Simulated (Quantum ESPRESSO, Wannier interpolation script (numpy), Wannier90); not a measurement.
# Strain and the Hall conductivities of Ni, part 2 of 2

How sensitive is the Hall response of Ni to the lattice?

Quantum ESPRESSO and Wannier90; PBE, plane waves, spinors with spin–orbit coupling; Wannier interpolation.

So far. Step 6 (Sums over the zone): On the meshes from coarse to fine the spin Hall component z:xy at 300 K reads 1264, 1289 and 1274 (hbar/e) S/cm. The last step changes it by about 1 %, so at the Fermi energy the sum has settled for this model. Step 7 (SCF on spinors, Quantum ESPRESSO): The run ends ferromagnetic, in the typed pattern.

## Step 8: Wannier90

Level of this step: PBE plane-wave DFT on spinors with spin-orbit coupling, PseudoDojo norm-conserving fully relativistic potentials; Wannier functions (Wannier90).

Wannier90 is run for this member, with no localisation steps.

The input, w.win:

```
num_wann = 18
num_bands = 38
exclude_bands = 1-8
dis_win_max = 61.91
dis_froz_max = 21.5
dis_num_iter = 40
dis_conv_tol = 1e-7
dis_mix_ratio = 0.8
num_iter = 0
conv_tol = 1e-6
conv_window = 4
num_print_cycles = 50
guiding_centres = true
spinors = true
spn_formatted = true
write_u_matrices = true
begin projections
f=0.000000,0.000000,0.000000:s;p;d
end projections
begin unit_cell_cart
ang
 0.00000000 1.79826738 1.69145760
 1.79826738 0.00000000 1.69145760
 1.79826738 1.79826738 0.00000000
end unit_cell_cart
begin atoms_frac
Ni 0.00000000 0.00000000 0.00000000
end atoms_frac
mp_grid = 7 7 7
begin kpoints
 0.0000000000 0.0000000000 0.0000000000
 0.0000000000 0.0000000000 0.1428571429
 0.0000000000 0.0000000000 0.2857142857
 ... (the rest of the uniform mesh)
end kpoints
```

Started as:

```bash
> OMP_NUM_THREADS=1 mpirun -n 4 wannier90.x w > wannier90.out
```

Log:

```text
[excerpt: banners, tables of k-points and intermediate centres left out]
                                    SYSTEM
                                    ------
                              Lattice Vectors (Ang)
                    a_1     0.000000   1.798267   1.691458
                    a_2     1.798267   0.000000   1.691458
                    a_3     1.798267   1.798267   0.000000
                   Unit Cell Volume:      10.93955  (Ang^3)
                        Reciprocal-Space Vectors (Ang^-1)
                    b_1    -1.747011   1.747011   1.857329
[...]
 All done: wannier90 exiting
```

Wannier90's subspace iteration was stopped at its cap, which is common practice; the check of the interpolation is the first test of the model.

This step gave:

```
gauge-invariant spread : 10.16 Å²
diagonal spread        : 4.80e-5 Å²
off-diagonal spread    : 9.155 Å²
total spread           : 19.31 Å²
```

Interpolated by postw90 (geninterp) along a path through the zone, the model misses the run's bands near the Fermi energy by 15 meV r.m.s. (95 meV at most).

## Step 9: Berry-phase sums

The same sums are made on Wannier90's model.

The input, berry.in:

```
seed = w
model = wannier90
reduce_mesh = true
fermi_energy = 18.49719
temperature = 300
threads = 4
electrons = 10
moments = -0.000 0.000 0.754
meshes = 49 49 49  105 105 105  154 154 154
outer_window = 9.16 61.91
frozen_window = 9.16 21.5
l_leaves_out = 2  # p shells of the metals
broadening = 0.1
plane = -0.0 -0.5 -0.5  0 1 0  0 0 1
plane_points = 61
node_window = 0.2
node_mesh = 14
```

Started as:

```bash
> python berry.py berry.in
```

Log:

```text
Wannier interpolation of Berry-phase quantities

 bands 38, functions 18, k-points 343 (7 7 7), neighbours 12
 states in the outer window: 24 to 36; frozen: 10 to 12
 subspace: Omega_I = 10.1563 A^2 [...]; least singular value of the projections 2.43e-01; [...]; share on the trial orbitals 0.9716
 total spread 19.3116 A^2
   n      centre (A)                     spread (A^2)
   1    0.0000    0.0000    0.0000     1.7703
   2    0.0000    0.0000    0.0000     1.7654
   3    0.0000    0.0000    0.0000     1.8158
   4    0.0000    0.0000    0.0000     1.8262
   5    0.0000    0.0000    0.0000     1.8024
   6    0.0000    0.0000    0.0000     1.8088
[...]
sums are averaged over 16 operations of the point group (8 with time reversal)
 Fermi level of the model for 10 electrons at 300 K: 18.5103 eV (+13 meV from the typed one)
 model ready after 10 s

 anomalous Hall conductivity at the Fermi level (S/cm)
   mesh            T = 0: yz          zx          xy    |  T: yz          zx          xy       seconds   points summed
   49   49   49          0.0         0.0      2404.8  |         0.0         0.0      2111.3      16.4    117649
  105  105  105          0.0         0.0      2230.6  |         0.0         0.0      2262.1      13.7     98784
  154  154  154          0.0         0.0      2530.9  |         0.0         0.0      2174.9      39.3    286062
 mesh 49 49 49: spin Hall z:xy x:yz y:zx    1277.7    2011.8    2341.0; orbital    1530.3    1468.4    1411.9; Nernst   0.000   0.000   2.197
 mesh 105 105 105: spin Hall z:xy x:yz y:zx    1304.8    2001.8    2325.5; orbital    1523.2    1466.5    1416.5; Nernst   0.000   0.000   3.290
 mesh 154 154 154: spin Hall z:xy x:yz y:zx    1286.4    1991.7    2338.2; orbital    1527.1    1466.6    1415.3; Nernst   0.000   0.000   2.673
 largest part removed by the averaging on the shifted mesh 49 49 49 (noise of model and mesh): ahc 38, shc 75, ohc 64

 at the Fermi level, T = 300 K: states below 10.000, density of states 1.740 /eV a cell
 anomalous Nernst conductivity yz zx xy (A/(m K)):     0.000     0.000     2.673
 plasma energies xx yy zz (eV):    6.632    6.632    6.641
 spin moment of the model (muB):    0.000    0.000    0.665
 orbital moment about the atoms (muB):   0.0000   0.0000   0.0604
 spin Hall conductivity ((hbar/e) S/cm); rows current, columns field
   x         0.0        0.0        0.0
             0.0        0.0     1991.7
             0.0    -2338.2        0.0
   y         0.0        0.0    -1991.7
             0.0        0.0        0.0
          2338.2        0.0        0.0
   z         0.0     1286.4        0.0
         -1286.4        0.0        0.0
             0.0        0.0        0.0
 orbital (atom-centred) Hall conductivity ((hbar/e) S/cm); rows current, columns field
   x         0.0        0.0        0.0
             0.0        0.0     1466.6
             0.0    -1415.3        0.0
   y         0.0        0.0    -1466.6
             0.0        0.0        0.0
          1415.3        0.0        0.0
   z         0.0     1527.1        0.0
         -1527.1        0.0        0.0
             0.0        0.0        0.0
[...]
curvature map on 61 x 61 points: largest |Omega| x y z (A^2)      313.9      256.2      244.8

 touching points of neighbouring bands within 0.2 eV: 40 found (5 s; the search isn't exhaustive)
    k (fractional)              lower band  E-EF (eV)  Chern number
   0.1155   0.1155  -0.2537       11       0.034 line or unresolved
  -0.1155  -0.1155   0.2537       11       0.034 line or unresolved
  -0.3474  -0.3472   0.0000       11      -0.115       -2
  -0.4562  -0.4513   0.0925        8      -0.009 line or unresolved
   0.3572   0.3572   0.0000        9      -0.092       -1
  -0.4545  -0.4528   0.0926        8      -0.009 line or unresolved
   0.3661   0.0120   0.3781       11       0.023 line or unresolved
   0.0120   0.3661   0.3781       11       0.023 line or unresolved
   0.3691   0.3691   0.2537       11       0.034 line or unresolved
  -0.4900   0.4390  -0.0510        8       0.001 line or unresolved
   0.4390  -0.4900  -0.0510        8       0.001 line or unresolved
   0.0101  -0.3640  -0.3539       11       0.010 line or unresolved
  -0.3640   0.0101  -0.3539       11       0.010 line or unresolved
  -0.0580   0.3673   0.3093        9      -0.116 line or unresolved
   0.3673  -0.0580   0.3093        9      -0.116 line or unresolved
   0.3572   0.3572   0.0000       10      -0.091       -1
  -0.3440  -0.3440   0.0000       10      -0.181       -1
  -0.4538   0.4535  -0.0003        8      -0.009 line or unresolved
   0.4535  -0.4538  -0.0003        8      -0.009 line or unresolved
  -0.4169  -0.3540  -0.0629        9      -0.167 line or unresolved
  -0.3540  -0.4169  -0.0629        9      -0.167 line or unresolved
  -0.0104   0.3642   0.3538       11       0.011 line or unresolved
   0.3642  -0.0104   0.3538       11       0.011 line or unresolved
  -0.0139  -0.4108  -0.3969       10       0.073       -1
  -0.4108  -0.0139  -0.3969       10       0.073       -1
   0.3631  -0.0088   0.3543       11       0.004 line or unresolved
  -0.0088   0.3631   0.3543       11       0.004 line or unresolved
  -0.0072  -0.3623  -0.3696       11      -0.001 line or unresolved
  -0.3623  -0.0072  -0.3696       11      -0.001 line or unresolved
   0.3540   0.4169   0.0629        9      -0.167 line or unresolved
   0.4169   0.3540   0.0629        9      -0.167 line or unresolved
   0.3473   0.3473   0.0000       11      -0.115       +2
  -0.1155  -0.3691   0.0000       11       0.034 line or unresolved
  -0.3691  -0.1155   0.0000       11       0.034 line or unresolved
   0.4557   0.4518  -0.0925        8      -0.009 line or unresolved
   0.3681  -0.0131   0.3550       11       0.037 line or unresolved
  -0.0131   0.3681   0.3550       11       0.037 line or unresolved
   0.1155   0.3691   0.0000       11       0.034 line or unresolved
   0.3691   0.1155   0.0000       11       0.034 line or unresolved
  -0.0513   0.4487   0.5000        8       0.004       -1

 done after 86 s
```

The job ended after 86 s (4 threads; peak memory 0.49 GiB; 5.2 min of CPU time).

The model follows the run's bands within 1.5 eV of the Fermi energy to 15 meV r.m.s. and 95 meV at worst, inside the 50 and 400 meV that were set as limits.

On the meshes from coarse to fine the Hall conductivity along the spin axis at 300 K reads 2111, 2262 and 2175 S/cm. The last step changes it by about 4 %.

On the meshes from coarse to fine the spin Hall component z:xy at 300 K reads 1278, 1305 and 1286 (hbar/e) S/cm. The last step changes it by about 1 %, so at the Fermi energy the sum has settled for this model.

## Step 10: The other members

The remaining members follow the same steps, on meshes that follow the cell. Their meshes and the values on the three meshes of the zone sum are listed; a run whose values don't stand shows the reason.

```csv
run,SCF mesh,Wannier mesh,finest sum,net moment (μB),"Hall value where the run is magnetic, else spin Hall, on the three meshes"
axial strain -0.020,10×10×10,7×7×7,154×154×154,0.72,"2266, 2323, 2311"
axial strain +0.020,10×10×10,7×7×7,154×154×154,0.72,"1996, 2072, 2040"
axial strain +0.040,10×10×10,7×7×7,154×154×154,0.71,"1679, 1693, 1722"
```

## Step 11: Side by side

```csv
run,Hall conductivity along the spin axis (S/cm),spin Hall conductivity ((hbar/e) S/cm),"miss along the path near the Fermi energy, r.m.s. (eV)",core-minutes
unstrained,2234,1274,0.0176,13
axial strain -0.040,2175,1286,0.0146,13
axial strain -0.020,2310,1328,0.0185,13
axial strain +0.020,2040,1190,0.0239,13
axial strain +0.040,1722,1065,0.0279,13
```

The runs together. The anomalous Hall conductivity by shift of the Fermi energy, zero at the neutral filling:

```csv
shift of the Fermi energy (eV),unstrained (S/cm),axial strain -0.040 (S/cm),axial strain -0.020 (S/cm),axial strain +0.020 (S/cm),axial strain +0.040 (S/cm)
-1.4,-724,-1331,-1202,-737,-388
-1.2,-747,-847,-801,-676,-590
-1.0,-1734,-1818,-1812,-1504,-1338
-0.8,-2651,-2831,-2791,-2635,-2559
-0.6,-925,-904,-884,-1143,-1354
-0.4,-208,-132,-179,-299,-373
-0.2,528,451,572,402,372
0.0,2234,2175,2310,2040,1722
0.2,1244,1220,1279,1260,1334
0.4,456,543,478,461,461
0.6,212,218,215,212,218
0.8,138,139,138,139,141
1.0,98,96.6,97.1,98.9,101
1.2,73.1,71.1,71.9,73.6,77.2
1.4,56.5,54.3,55.3,57.1,62.4
```

## Step 12: A law for the trend

If no state crosses the Fermi energy abruptly, the value should move smoothly with the strain ε, and a parabola σ = c0 + c1 ε + c2 ε² should hold the slope and its change. Runs flagged as in doubt, or whose last mesh step exceeds 10 %, are not used. The run “unstrained” is left out of the fit.

```csv
ε,computed (S/cm),fit,residual
-0.040,2175,2183,-8
-0.020,2310,2292,18
0.020,2040,2057,-17
0.040,1722,1713,9
```

Least squares gives c0 = 2250, c1 = -5880 and c2 = -188700 S/cm, with an r.m.s. residual of 14. At ε = 0.000 the fit gives (2250) + (-5880) × (0.000) + (-188700) × (0.000)² = 2250, and the run left out has 2234.

## Step 13: Results

```yaml
hall_conductivity_along_the_spin_axis_unstrained: 2234 S/cm
hall_conductivity_along_the_spin_axis_axial_strain_minus_0p040: 2175 S/cm
hall_conductivity_along_the_spin_axis_axial_strain_minus_0p020: 2310 S/cm
hall_conductivity_along_the_spin_axis_axial_strain_plus_0p020: 2040 S/cm
hall_conductivity_along_the_spin_axis_axial_strain_plus_0p040: 1722 S/cm
```

What this shows: The Hall conductivity along the spin axis spans 25 % of its largest size. The fit misses the run left out by 16 S/cm, against a spread of 588 over the series. All runs share the errors of the recipe, which such a test can't show. The net moments of the self-consistent runs, an atom, are 0.72 μB (unstrained), 0.71 μB (axial strain -0.040), 0.72 μB (axial strain -0.020), 0.72 μB (axial strain +0.020) and 0.71 μB (axial strain +0.040). The last mesh step of the sums reaches 87 S/cm, and differences under that aren't resolved. The core-minutes count the non-self-consistent and interface steps too, which are shown for the first run alone, but not the run along the path. Axial strain changes the main axis by the stated share at fixed volume. Only the intrinsic part is computed; wherever there are carriers, scattering adds side-jump and skew parts of either sign. The typed magnetic state was kept.

[Logs and program files are shortened in this print: banners, set-up blocks, solver, clock and traceback lines can be left out without a mark of their own.]

[Logs are printed without paths, hosts, clocks, repeated set-up lines and the standing remarks that a program may print on its own settings, such as how far it seeks lower states.]

[Hosts, paths, dates, database ids (printed as entryN), source tags and the programs' standing remarks are cut or masked in the printed files.]

[Where a cell is said to come from a database of computed structures, the database is the Materials Project.]

[Lattice constants of own cells that a recipe calls measured were typed without a cited source.]

[This study's Quantum ESPRESSO runs used version 7.5.]
